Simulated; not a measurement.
# From PBEsol to G0W0: In2S3 (R-3c), part 2 of 2

Wanted: the gap of In2S3 (R-3c) with a many-body correction, and the time that it takes.

PBEsol, then G0W0 on it, plane waves, PAW. Known limits of the many-body steps: finite bands, screening cutoff and k mesh; no spin-orbit coupling in G0W0; d shells not analysed; large ε∞ on the G0W0 mesh.

So far. Step 2 (Bands along the symmetry lines): Over mesh and path the gap is 0.493 eV, from k = (0.184, -0.184, 0.000) to k = Γ. The least direct gap found is 0.726 eV, at k = Γ.

In doubt: masses and optical values from hybrid runs of this build are listed as unsure (in some of the runs), which bears on the screening that GW takes from such a start.

## Step 3: G0W0 on the 4×4×4 mesh

G0W0 replaces the xc potential by a self-energy built once from the orbitals of the start. Levels are corrected in the window of bands that the input names, at points of the mesh.

This step: G0W0 on PBEsol, plane waves, PAW.

Input file input.yaml:

```yaml
crystal:
  lattice:
    - [3.2805, 1.8939975581, 5.8566666667]
    - [-3.2805, 1.8939975581, 5.8566666667]
    - [0.0, -3.7879951162, 5.8566666667]
  atoms:
    - { symbol: In, position: [0.3554877276, 0.3554877276, 0.3554877276] }
    - { symbol: In, position: [0.1445122724, 0.1445122724, 0.1445122724] }
    - { symbol: In, position: [0.6445122724, 0.6445122724, 0.6445122724] }
    - { symbol: In, position: [0.8554877276, 0.8554877276, 0.8554877276] }
    - { symbol: S, position: [0.5471086967, 0.9528913033, 0.25] }
    - { symbol: S, position: [0.25, 0.5471086967, 0.9528913033] }
    - { symbol: S, position: [0.9528913033, 0.25, 0.5471086967] }
    - { symbol: S, position: [0.4528913033, 0.0471086967, 0.75] }
    - { symbol: S, position: [0.75, 0.4528913033, 0.0471086967] }
    - { symbol: S, position: [0.0471086967, 0.75, 0.4528913033] }
kpoints:
  mp_grid: { grid: [4, 4, 4] }
hamiltonian:
  xc: pbesol
scf:
  occupations: { method: fixed }
gw:
  n_empty_bands: 1098
  ecut_chi: 170.0
  qp_bands: [v3, c3]
  qp_kpoints: band_edges
  screening: { model: contour_deformation }
```

Command:

```console
$ dft run input.yaml --threads 3 --pin off --max-ram 92160MiB --backend cuda --events-out ev --progress --plain --runs-dir out --devices 1 --max-vram 13GiB
```

Numbers of over 12 decimals in the logs are rounded to 6 here.

What it wrote:

```text
GPUs: using 1 of 1 available (devices: 1).
[...]
GPU FFT provider: cuFFT
GPU libraries: cuBLAS 13.8.2, cuFFT 12.4.0, cuSOLVER 12.3.4
Crystal: 10 atoms, lattice volume = 218.334 Å³
Basis set: ecut = 420 eV, 4243 PW (Γ)
Bands: 54, of which v1, the nominal top of the filled ones, is band 44 counted from 1 (43 counted from 0)
Symmetry: 12 space group operations
[...]
k-points: 13 of 64
[...]
GPU buffer pool allocated for 110592 grid points (all kernels)
[...]
SCF iter   1: F=—  HF=-27416.771491 eV  |F-HF|=—  |Δ(HF+E_count)|=         —  Δρ=5.51e-3  dr2=8.64e-2  ethr=1.77e-3  ⟨swp⟩=5.1  Hψ=2253  notcnv=0  defer=101
[...]
SCF iter   7: F=-27416.745158 eV  HF=-27416.745158 eV  |F-HF|=5.16e-9  |Δ(HF+E_count)|=   1.06e-7  Δρ=1.34e-6  dr2=5.91e-9  ethr=1.14e-10  ⟨swp⟩=11.3  Hψ=2800  notcnv=0
SCF 1 converged in 7 iterations: F = -27416.745158 eV  dr2 = 5.91e-9
[...]
NSCF: frozen V_eff on 13 k-points
the band table was solved once the SCF had ended and its energy, with any forces and stress, was formed, with the checks that follow a solve (2782 applications of the Hamiltonian). They found nothing against the state; the energy, forces and stress were not computed again (output.eigenvalues in the input reference)
[...]
G₀W₀ screening: q 1/13
[... further progress lines ...]
[...]
SCF converged after 7 iterations
Free energy (F): -27416.745158 eV
[...]
Internal energy: -27416.745158 eV  (E = F + TS)
E sigma→0 (E₀):  -27416.745158 eV
Fermi energy:    6.947894 eV
[...]
--- Band table (eV; the first three rows and the last of 13) ---
  k-point 0: bands = [... 40 lower, 6.7340, 6.7340, 6.7829, 6.7829, 7.5091, 9.4150, 9.8498, 11.9439, ... 6 higher]
  k-point 1: bands = [... 40 lower, 6.3491, 6.3550, 6.8106, 6.9479, 9.0315, 9.3316, 10.1870, 10.9872, ... 6 higher]
  k-point 2: bands = [... 40 lower, 6.0271, 6.0271, 6.8279, 6.8279, 9.2685, 9.2685, 10.1824, 10.1824, ... 6 higher]
  k-point 12: bands = [... 40 lower, 6.7175, 6.7175, 6.7175, 6.7175, 9.1865, 9.1865, 10.4578, 10.4578, ... 6 higher]
--- G₀W₀: contour deformation, 8 samples at zero and on the imaginary axis and 2 off it, 64 q-points, 1098 empty bands' worth ---
  eigenvalues of the whole cell's RPA ε∞ on this k-mesh (on a slab, of 1 + 4πα/V) = 10.2213, 11.2131, 11.2131; static W/v taken at q = 0 is 0.091816
  gw.qp_kpoints: band_edges: 13 of 13 stored k-points solved, in 1 pass; an edge of the gap read off the rows below is read off those points alone
    ik  band        ε_KS         Σx   Σc(E_QP)       V_xc       Z   E_QP_lin       E_QP  E_QP is
     0    42      6.7340   -18.8862     1.9320   -16.3704  0.7310     6.1254     6.1502  root
     0    43      6.7829   -18.1708     2.0073   -15.5919  0.7253     6.1883     6.2113  root
     0    44      6.7829   -18.1708     2.0073   -15.5919  0.7253     6.1883     6.2113  root
     0    45      7.5091   -12.3748    -3.6302   -16.1596  0.7775     7.6643     7.6637  root
     0    46      9.4150   -11.2758    -3.7111   -15.1305  0.7464     9.5592     9.5586  root
     0    47      9.8498    -8.8405    -4.1528   -13.2120  0.7693    10.0701    10.0685  root
     1    42      6.3550   -18.4821     1.9279   -15.9872  0.7292     5.7655     5.7880  root
     1    43      6.8106   -18.2296     2.0032   -15.6516  0.7254     6.2123     6.2359  root
     1    44      6.9479   -18.4617     1.9840   -15.8981  0.7259     6.3441     6.3683  root
     1    45      9.0315   -12.4656    -3.6322   -16.2359  0.7617     9.1702     9.1697  root
     1    46      9.3316   -11.2796    -3.6677   -15.0877  0.7492     9.4727     9.4721  root
     1    47     10.1870   -10.2247    -4.2588   -14.7148  0.7543    10.4202    10.4182  root
     2    42      6.0271   -17.9105     2.2269   -15.1094  0.7167     5.4273     5.4529  root
     2    43      6.8279   -18.4037     1.9796   -15.8470  0.7266     6.2268     6.2508  root
     2    44      6.8279   -18.4037     1.9796   -15.8470  0.7266     6.2268     6.2508  root
     2    45      9.2685   -10.5928    -3.8093   -14.5724  0.7605     9.4396     9.4387  root
     2    46      9.2685   -10.5928    -3.8093   -14.5724  0.7605     9.4396     9.4387  root
     2    47     10.1824   -11.0594    -4.3222   -15.6217  0.7524    10.4246    10.4225  root
     3    42      6.4849   -18.4792     2.0118   -15.8909  0.7271     5.8844     5.9085  root
     3    43      6.6945   -18.0786     2.0551   -15.4461  0.7239     6.0928     6.1171  root
     3    44      6.8062   -18.7174     1.8991   -16.2458  0.7306     6.2110     6.2338  root
     3    45      9.2093   -11.9879    -3.6216   -15.7444  0.7533     9.3447     9.3442  root
     3    46      9.4577   -11.7208    -3.7724   -15.6449  0.7557     9.6100     9.6094  root
     3    47     10.3197   -10.2637    -4.3174   -14.8164  0.7508    10.5571    10.5550  root
     4    42      6.5126   -18.3223     2.0322   -15.7142  0.7245     5.9126     5.9367  root
     4    43      6.5464   -18.3522     2.0318   -15.7424  0.7256     5.9439     5.9684  root
     4    44      6.7070   -18.4000     1.9941   -15.8256  0.7270     6.1020     6.1266  root
     4    45      9.3941   -10.8712    -3.8622   -14.9121  0.7570     9.5738     9.5728  root
     4    46      9.5969   -10.4577    -4.0452   -14.7087  0.7620     9.8041     9.8027  root
     4    47      9.7472   -10.7131    -4.0954   -15.0153  0.7602     9.9554     9.9540  root
     5    42      6.6705   -18.3990     1.9325   -15.8980  0.7277     6.0794     6.1020  root
     5    43      6.6880   -18.3987     2.0670   -15.7495  0.7240     6.0806     6.1057  root
     5    44      6.9428   -18.5038     1.9507   -15.9748  0.7277     6.3406     6.3644  root
     5    45      9.1078   -11.0122    -3.6340   -14.7883  0.7567     9.2505     9.2499  root
     5    46      9.6344   -10.9790    -4.0796   -15.2665  0.7622     9.8438     9.8423  root
     5    47     10.0234   -10.3323    -4.2209   -14.7777  0.7584    10.2498    10.2479  root
     6    42      6.4102   -18.5438     1.9593   -16.0109  0.7296     5.8132     5.8366  root
     6    43      6.7989   -18.7247     1.9227   -16.2278  0.7296     6.2015     6.2247  root
     6    44      6.8473   -18.5462     1.9698   -15.9930  0.7272     6.2390     6.2639  root
     6    45      9.6840   -10.7752    -4.1307   -15.1323  0.7631     9.9120     9.9103  root
[...]
11    42      6.3885   -18.2075     2.1442   -15.4794  0.7217     5.7784     5.8046  root
    11    43      6.6369   -18.3346     1.9889   -15.7664  0.7261     6.0331     6.0577  root
    11    44      6.6369   -18.3346     1.9889   -15.7664  0.7261     6.0331     6.0577  root
    11    45      9.6030   -10.8587    -3.9845   -15.0369  0.7578     9.7979     9.7967  root
    11    46      9.6030   -10.8587    -3.9845   -15.0369  0.7578     9.7979     9.7967  root
    11    47     10.0867   -10.2954    -4.2391   -14.7604  0.7576    10.3144    10.3125  root
    12    42      6.7175   -18.5010     2.0229   -15.8960  0.7265     6.1106     6.1354  root
    12    43      6.7175   -18.5010     2.0229   -15.8960  0.7265     6.1106     6.1354  root
    12    44      6.7175   -18.5010     2.0229   -15.8960  0.7265     6.1106     6.1354  root
    12    45      9.1865   -10.5769    -3.8880   -14.6475  0.7620     9.3700     9.3690  root
    12    46      9.1865   -10.5769    -3.8880   -14.6475  0.7620     9.3700     9.3690  root
    12    47     10.4578    -9.4283    -4.3111   -13.9416  0.7669    10.6615    10.6600  root
```

Elapsed: 3.3 min, on 1 × NVIDIA H100 80GB HBM3 (shared by 6 runs) with 3 threads of AMD EPYC 7R13 (Zen 3), shared host; peak memory 5.4 GiB.

Numbers from this step:

```
bands summed                                    : 1142
RPA ε∞ on this mesh (eigenvalues)               : 10.22, 11.21, 11.21
plane waves in the screening matrix             : 1087
q-points in the mesh                            : 64
G0W0 gap over the corrected points              : 1.295 eV
k of the valence top                            : 0, 0, 0.25
k of the conduction bottom                      : 0, 0, 0
starting gap on the mesh                        : 0.5612 eV
Z at the valence top                            : 0.7259
Z at the conduction bottom                      : 0.7775
least direct G0W0 gap over the corrected points : 1.452 eV
```

Over all 13 irreducible mesh points the G0W0 gap is 1.295 eV, from k = (0.000, 0.000, 0.250) to k = Γ. The PBEsol gap of this run on the mesh is 0.561 eV. The two states that bound the G0W0 gap lie that far apart at the start, so the correction of the gap is 1.295 − 0.561 = +0.734 eV.

Labels follow the order of the start: v1 is the top filled band, c1 the lowest empty one; levels that stay degenerate share a row, the window can cut a multiplet, doubted levels are not marked in this list, bands outside the window were not corrected, and the list may be a part of the corrected levels. The levels before and after the correction (eV, zero at the valence-band top of each column):

```tsv
	conduction bottom	valence top
Kohn-Sham	0.56	0.00
G0W0	1.30	0.00
```

```tsv
	level	occupation	energy (eV)
Kohn-Sham	Γ v3	2	-0.214
Kohn-Sham	Γ v2-v1	2	-0.165
Kohn-Sham	Γ c1	0	0.561
Kohn-Sham	Γ c2	0	2.467
Kohn-Sham	Γ c3	0	2.902
Kohn-Sham	(0 0 0.25) v3	2	-0.593
Kohn-Sham	(0 0 0.25) v2	2	-0.137
Kohn-Sham	(0 0 0.25) v1	2	0.000
Kohn-Sham	(0 0 0.25) c1	0	2.084
Kohn-Sham	(0 0 0.25) c2	0	2.384
Kohn-Sham	(0 0 0.25) c3	0	3.239
G0W0	Γ v3	2	-0.218
G0W0	Γ v2-v1	2	-0.157
G0W0	Γ c1	0	1.295
G0W0	Γ c2	0	3.190
G0W0	Γ c3	0	3.700
G0W0	(0 0 0.25) v3	2	-0.580
G0W0	(0 0 0.25) v2	2	-0.132
G0W0	(0 0 0.25) v1	2	0.000
G0W0	(0 0 0.25) c1	0	2.801
G0W0	(0 0 0.25) c2	0	3.104
G0W0	(0 0 0.25) c3	0	4.050
```

The parts of the quasiparticle energy for the two states that bound the G0W0 gap, in eV on the run's own scale (QP = start + Σx + Σc − Vxc, with Σc at the quasiparticle energy):

```tsv
edge	k	band	start	Σx	Σc	Vxc	Z	QP
valence top	(0.000, 0.000, 0.250)	44	6.948	−18.462	1.984	−15.898	0.726	6.368
conduction bottom	Γ	45	7.509	−12.375	−3.630	−16.160	0.777	7.664
```

## Step 4: Spin-orbit coupling

This run has two-component orbitals with spin-orbit coupling.

This step: DFT, PBEsol with spin-orbit coupling, plane waves, PAW.

input.yaml, the sections that differ from step 3:

```yaml
kpoints:
  mp_grid: { grid: [4, 4, 4] }
  band_path:
    path:
      - [0.0, 0.0, 0.0]
      - [0.5, 0.5, 0.5]
      - [0.76361186, 0.23638814, 0.5]
      - [0.5, -0.23638814, 0.23638814]
      - [0.5, 0.0, 0.0]
      - [0.36819407, -0.36819407, 0.0]
      - [0.63180593, 0.0, 0.36819407]
      - [0.5, 0.0, 0.5]
      - [0.184097035, -0.184097035, 0.0]
    npoints: 1
scf:
  occupations: { method: fermi_dirac, width: 0.02 }
  n_extra_bands: 14
magnetization:
  noncollinear: true
  spin_orbit: true
output:
  eigenvalues: true
# crystal, hamiltonian: as in step 3
# gw: removed
```

What it wrote:

```text
[...]
GPUs: using 1 of 1 available (devices: 1).
[...]
non-collinear run that drives no moment, with spin-orbit: no starting moment large enough to seed its density (crystal.atoms[].spin), no starting occupations that ask for one, no magnetisation constraint and no magnetic field, so the semilocal B_xc is pinned to zero
[...]
GPU FFT provider: cuFFT
GPU libraries: cuBLAS 13.8.2, cuFFT 12.4.0, cuSOLVER 12.3.4
Crystal: 10 atoms, lattice volume = 218.334 Å³
Basis set: ecut = 420 eV, 4243 PW (Γ)
Bands: 102, of which v1, the nominal top of the filled ones, is band 88 counted from 1 (87 counted from 0)
Symmetry: 12 space group operations + 12 with time reversal
[...]
k-points: 13 of 64
Projection manifold: j_resolved (fully-relativistic pseudo-atomic orbitals)
[...]
GPU buffer pool allocated for 110592 grid points (all kernels)
[...]
SCF iter   1: F=—  HF=-27424.692965 eV  |F-HF|=—  |Δ(HF+E_count)|=         —  Δρ=3.28e-2  dr2=1.65e0  dr2_m=0.00e0 (ungated)  ethr=3.10e-3  |M|=0.00e0 ∫|m|=0.00e0 μB  |m|>n=0.0e0 m-floor=0.0e0 τ_xc=0.0e0  β_m=0.30  ⟨swp⟩=6.4  Hψ=3114  notcnv=0  defer=2
[...]
spin=Noncollinear: Resta preconditioning applied to the charge; magnetization (m_x, m_y, m_z) channels mix plain (no charge-response kernel on spin).
SCF iter   2: F=—  HF=-27424.459472 eV  |F-HF|=—  |Δ(HF+E_count)|=   2.33e-1  Δρ=2.33e-2  dr2=8.07e-1  dr2_m=0.00e0 (ungated)  ethr=1.87e-3  |M|=0.00e0 ∫|m|=0.00e0 μB  |m|>n=0.0e0 m-floor=0.0e0 τ_xc=0.0e0  β_m=0.64  ⟨swp⟩=1.0  Hψ=767  notcnv=0  defer=20
[...]
SCF iter   9: F=-27424.269079 eV  HF=-27424.269079 eV  |F-HF|=7.79e-10  |Δ(HF+E_count)|=   7.96e-8  Δρ=2.05e-6  dr2=7.01e-9  dr2_m=0.00e0 (ungated)  ethr=1.14e-10  |M|=0.00e0 ∫|m|=0.00e0 μB  |m|>n=0.0e0 m-floor=0.0e0 τ_xc=0.0e0  ⟨swp⟩=9.4  Hψ=1970  notcnv=0
SCF 1 converged in 9 iterations: F = -27424.269079 eV  dr2 = 7.01e-9
[...]
SCF converged after 9 iterations
Magnetization: |M| = 0.0000 μB,  M = (+0.0000, +0.0000, +0.0000) μB
Absolute magnetization: 0.0000 μB (∫|m|)
  site 0: m = (+0.0000, +0.0000, +0.0000) μB, |m| = 0.0000 μB  (R = 1.05 Å)
  site 1: m = (+0.0000, +0.0000, +0.0000) μB, |m| = 0.0000 μB  (R = 1.05 Å)
  site 2: m = (+0.0000, +0.0000, +0.0000) μB, |m| = 0.0000 μB  (R = 1.05 Å)
  site 3: m = (+0.0000, +0.0000, +0.0000) μB, |m| = 0.0000 μB  (R = 1.05 Å)
  site 4: m = (+0.0000, +0.0000, +0.0000) μB, |m| = 0.0000 μB  (R = 1.05 Å)
  site 5: m = (+0.0000, +0.0000, +0.0000) μB, |m| = 0.0000 μB  (R = 1.05 Å)
  site 6: m = (+0.0000, +0.0000, +0.0000) μB, |m| = 0.0000 μB  (R = 1.05 Å)
  site 7: m = (+0.0000, +0.0000, +0.0000) μB, |m| = 0.0000 μB  (R = 1.05 Å)
  site 8: m = (+0.0000, +0.0000, +0.0000) μB, |m| = 0.0000 μB  (R = 1.05 Å)
  site 9: m = (+0.0000, +0.0000, +0.0000) μB, |m| = 0.0000 μB  (R = 1.05 Å)
Free energy (F): -27424.269079 eV
[...]
Internal energy: -27424.269079 eV  (E = F + TS)
E sigma→0 (E₀):  -27424.269079 eV
Entropy (-TS):   -0.000000 eV (-0.000 meV/atom)
Fermi energy:    7.253437 eV
[...]
--- Band table (eV; the first three rows and the last of 13) ---
  k-point 0: bands = [... 84 lower, 6.7754, 6.7754, 6.7940, 6.7940, 7.5117, 7.5117, 9.4109, 9.4109, ... 10 higher]
  k-point 1: bands = [... 84 lower, 6.8095, 6.8095, 6.9478, 6.9478, 9.0320, 9.0320, 9.3294, 9.3294, ... 10 higher]
  k-point 2: bands = [... 84 lower, 6.8272, 6.8272, 6.8272, 6.8272, 9.2676, 9.2676, 9.2676, 9.2676, ... 10 higher]
  k-point 12: bands = [... 84 lower, 6.7447, 6.7447, 6.7447, 6.7447, 9.1877, 9.1877, 9.1877, 9.1877, ... 10 higher]
```

It took 8.1 s on 1 × NVIDIA H100 80GB HBM3 (shared by 6 runs) with 3 threads; peak memory 1.1 GiB; 7.3 s of CPU time.

Numbers from this step:

```yaml
gap: 0.4957 eV
valence_top_at: k = (0.184, -0.184, 0.000)
conduction_bottom_at: Γ
least_direct_gap: 0.7177 eV
```

Over mesh and listed points the gap is 0.496 eV, from k = (0.184, -0.184, 0.000) to k = Γ. The least direct gap found is 0.718 eV, at k = Γ. PBEsol+SOC against PBEsol: 0.496 − 0.493 = +0.003 eV, with the same mesh, set of files (read in its fully relativistic form for the spin-orbit run) and cutoff, and both edges at the same k points. The spin-orbit run sees mesh and listed points alone, so its gap is an upper bound: the coupling can move an edge off these points, and the change over the zone, its sign included where it is small, is not known.

## Step 5: The runs together

Each gap is the least one over the points named; times are wall times on shared hosts, not benchmarks. A G0W0 time includes the run's own self-consistent start. Runs with listed points see these and the mesh alone, so an edge that moves elsewhere is missed. Rows marked * are further runs, not shown as steps, whose inputs differ from the G0W0 step on the same start in the columns given; solver thresholds can differ too.

```tsv
level	mesh	files, cutoff	bands summed, screening	points	gap (eV)	valence top	conduction bottom	least direct gap (eV)	time
PBEsol	4×4×4	soft_2 PAW, 420 eV	-	mesh and path	0.493	(0.184, -0.184, 0.000)	Γ	0.726	12 s
PBEsol+SOC	4×4×4	soft_2 PAW, 420 eV	-	mesh and listed points	0.496	(0.184, -0.184, 0.000)	Γ	0.718	8.1 s
G0W0@PBEsol*	4×4×4	soft_2 PAW, 420 eV	224, 51 eV	all 13 irreducible mesh points	1.469	(0.000, 0.250, -0.250)	Γ	1.633	31 s
G0W0@PBEsol*	4×4×4	soft_2 PAW, 420 eV	554, 102 eV	all 13 irreducible mesh points	1.344	(0.000, 0.000, 0.250)	Γ	1.505	48 s
G0W0@PBEsol	4×4×4	soft_2 PAW, 420 eV	1142, 170 eV	all 13 irreducible mesh points	1.295	(0.000, 0.000, 0.250)	Γ	1.452	3.3 min
G0W0@PBEsol*	2×2×2	soft_2 PAW, 420 eV	554, 102 eV	all 4 irreducible mesh points	1.299	(0.000, -0.500, -0.500)	Γ	1.355	11 s
G0W0@PBEsol*	4×4×4	soft_2 PAW, 420 eV	1142, 170 eV, plasmon pole	all 13 irreducible mesh points	1.421	(0.000, 0.250, -0.250)	Γ	1.579	4.9 min
```

## Step 6: Summary of results

| Quantity | Value |
| --- | --- |
| PBEsol gap over mesh and path | 0.493 eV, from k = (0.184, -0.184, 0.000) to k = Γ |
| G0W0@PBEsol gap over all 13 irreducible mesh points | 1.295 eV, from k = (0.000, 0.000, 0.250) to k = Γ |
| PBEsol+SOC gap over mesh and listed points | 0.496 eV |
| GW settings | 4×4×4 mesh, 1098 empty bands, screening to 170 eV |
| known limits | finite bands, screening cutoff and k mesh; no spin-orbit coupling in G0W0; d shells not analysed; large ε∞ on the G0W0 mesh |

In words: Over all 13 irreducible mesh points the G0W0 gap is 1.295 eV, from k = (0.000, 0.000, 0.250) to k = Γ. The PBEsol gap of this run on the mesh is 0.561 eV. The two states that bound the G0W0 gap lie that far apart at the start, so the correction of the gap is 1.295 − 0.561 = +0.734 eV. The valence state moves by 6.368 − 6.948 = −0.580 eV and the conduction state by 7.664 − 7.509 = +0.155 eV, on the run's own scale; how far single levels stand from their limit in bands is not shown. Over mesh and path, PBEsol puts the valence top at k = (0.184, -0.184, 0.000), where no G0W0 correction was computed. The G0W0 gap over the whole zone is therefore not known from this run; at its settings it can only be equal to or under the 1.295 eV found, and no correction is carried over from another point. For the start itself the gap is 0.493 eV over mesh and path and 0.561 eV on the mesh of the G0W0 run. From 224 bands and 51 eV to 1142 bands and 170 eV the gap moves by 1.295 − 1.469 = −0.174 eV (rung by rung 1.469, 1.344, 1.295 eV); bands and screening cutoff rise together, so their parts are not told apart. The states that bound the gap change along the series, so no limit is drawn and it is not known. With the 2×2×2 mesh in place of the 4×4×4 mesh and all else as in the G0W0@PBEsol row with 554 bands, the gap differs by 1.299 − 1.344 = −0.045 eV, and that of the start by 0.645 − 0.561 = +0.084 eV; an edge lies at another k point, so this need not be the shift of one pair of states. With the plasmon pole model in place of the contour deformation model and all else as in the G0W0@PBEsol row with 1142 bands, the gap differs by 1.421 − 1.295 = +0.126 eV; an edge lies at another k point, so this need not be the shift of one pair of states. G0W0 on other starts in this series, not shown as steps and not all at these settings: 1.842 eV on HSE06 (4×4×4, soft_2 PAW, 1142 bands, 170 eV) and 1.204 eV on LDA (4×4×4, soft_2 PAW, 1142 bands, 170 eV). PBEsol+SOC against PBEsol: 0.496 − 0.493 = +0.003 eV, with the same mesh, set of files (read in its fully relativistic form for the spin-orbit run) and cutoff, and both edges at the same k points. The spin-orbit run sees mesh and listed points alone, so its gap is an upper bound: the coupling can move an edge off these points, and the change over the zone, its sign included where it is small, is not known. What spin-orbit coupling does to the G0W0 levels was not computed, so no sum with the G0W0 gap is formed. The G0W0 runs are scalar-relativistic. One-shot GW is known to converge slowly in bands for compounds with shallow d shells. The cell holds In; the filling of the d shell and its place against the gap were not analysed here. The largest eigenvalue of the RPA ε∞ is large: 31 in G0W0@PBEsol (2×2×2, 554 bands). A perturbation-theory run of this series on PBEsol, not shown as a step (4×4×4 (response on 512 points) mesh, soft_2 PAW), gives 9.3 and 9.5, so a mesh with so large a value overstates the long-range screening, which bears on the G0W0 gap by an amount not known here. G0W0@PBEsol runs of this series with other atomic data on the same mesh, not shown as steps, give 1.313 eV (hard PAW, 710 eV, 1688 bands, screening to 221 eV); where bands and cutoffs differ too, the part of the files is not isolated. The program doubts an edge level of G0W0@PBEsol with 1688 bands (4×4×4, hard PAW).

[Paths, hosts, dates, memory and timing lines, banners, echoed tables and standing remarks are left out of the program output.]

[Logs are printed without paths, hosts, clocks, repeated set-up lines and the standing remarks that a program may print on its own settings, such as how far it seeks lower states.]

[Runs of the session that timed out or met a known fault of the program may be left out.]

[Cells called generated may have been cut or substituted from an entry of the Crystallography Open Database or the Materials Project.]

[Hosts, paths, dates, database ids (printed as entryN), source tags and the programs' standing remarks are cut or masked in the printed files.]

[Where an RPA ε∞ is given, it is that of the G0W0 mesh and is not shown converged in it. Names of k-points follow the symmetry that the program found, which can be lower than the space group named. Band edges on a path are those of the sampled points; other points can move an edge, and change direct to indirect where valleys lie close.]

[Hybrid gaps are those of their k-mesh and are not shown converged in it.]
